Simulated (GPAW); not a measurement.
### A GW chain in GPAW: RbBr (Pm-3m)

It takes space group Pm-3m (No. 221, cubic). Conventional cell: a = 4.126 Å, b = 4.126 Å, c = 4.126 Å, α = 90.00°, β = 90.00°, γ = 90.00°. Nearest to Rb lie 8 Br at 3.57 Å. Br has 8 Rb at 3.57 Å nearest. Farther neighbours and most contacts between anions are not listed.

```yaml
method: DFT, LDA, plane waves, PAW (and 1 further level or step)
program: GPAW 26.7.0
settings_of_one_run: cutoff 450 eV, GPAW PAW setups 1.2.1 data release, 4×4×4 k-mesh, nbands 461
cost: 3 runs, 85 s in all on 4 MPI ranks of Arm Neoverse V1, shared host (the runs of this entry)
notes: The cell and positions are those that the Materials Project relaxed with its own functionals (PBE, PBE+U or r2SCAN), kept fixed. This is not the form that RbBr usually takes at ambient conditions. Limits: no spin-orbit coupling. Bands and cutoff are finite, so the gap is not at the basis limit. The miss can reach some tenths of an eV and take either sign; the mesh is an error of its own. The 4×4×4 mesh is coarse for this cell, which bears on the long-range parts of exchange and screening.
lda_gap: 3.68 eV, indirect
g0w0_gap_on_the_mesh: 6.19 eV
gw_settings: 4×4×4 mesh, 209 bands, screening to 120 eV, Godby-Needs plasmon pole
known_limits: not at the basis limit; no spin-orbit coupling; coarse k mesh
```

G0W0 moves the gap on the mesh from 3.68 eV to 6.19 eV (+2.52 eV), with Z of 0.81 and 0.86 at the edges. Only 2 of the mesh's irreducible points were corrected, so a valley elsewhere could overtake.

[Paths, hosts, dates, memory and timing lines, banners, echoed tables and standing remarks are left out of the program output.]

[Logs are printed without paths, hosts, clocks, repeated set-up lines and the standing remarks that a program may print on its own settings, such as how far it seeks lower states.]

[Runs of the session that timed out or met a known fault of the program may be left out.]

[Hosts, paths, dates, database ids (printed as entryN), source tags and the programs' standing remarks are cut or masked in the printed files.]
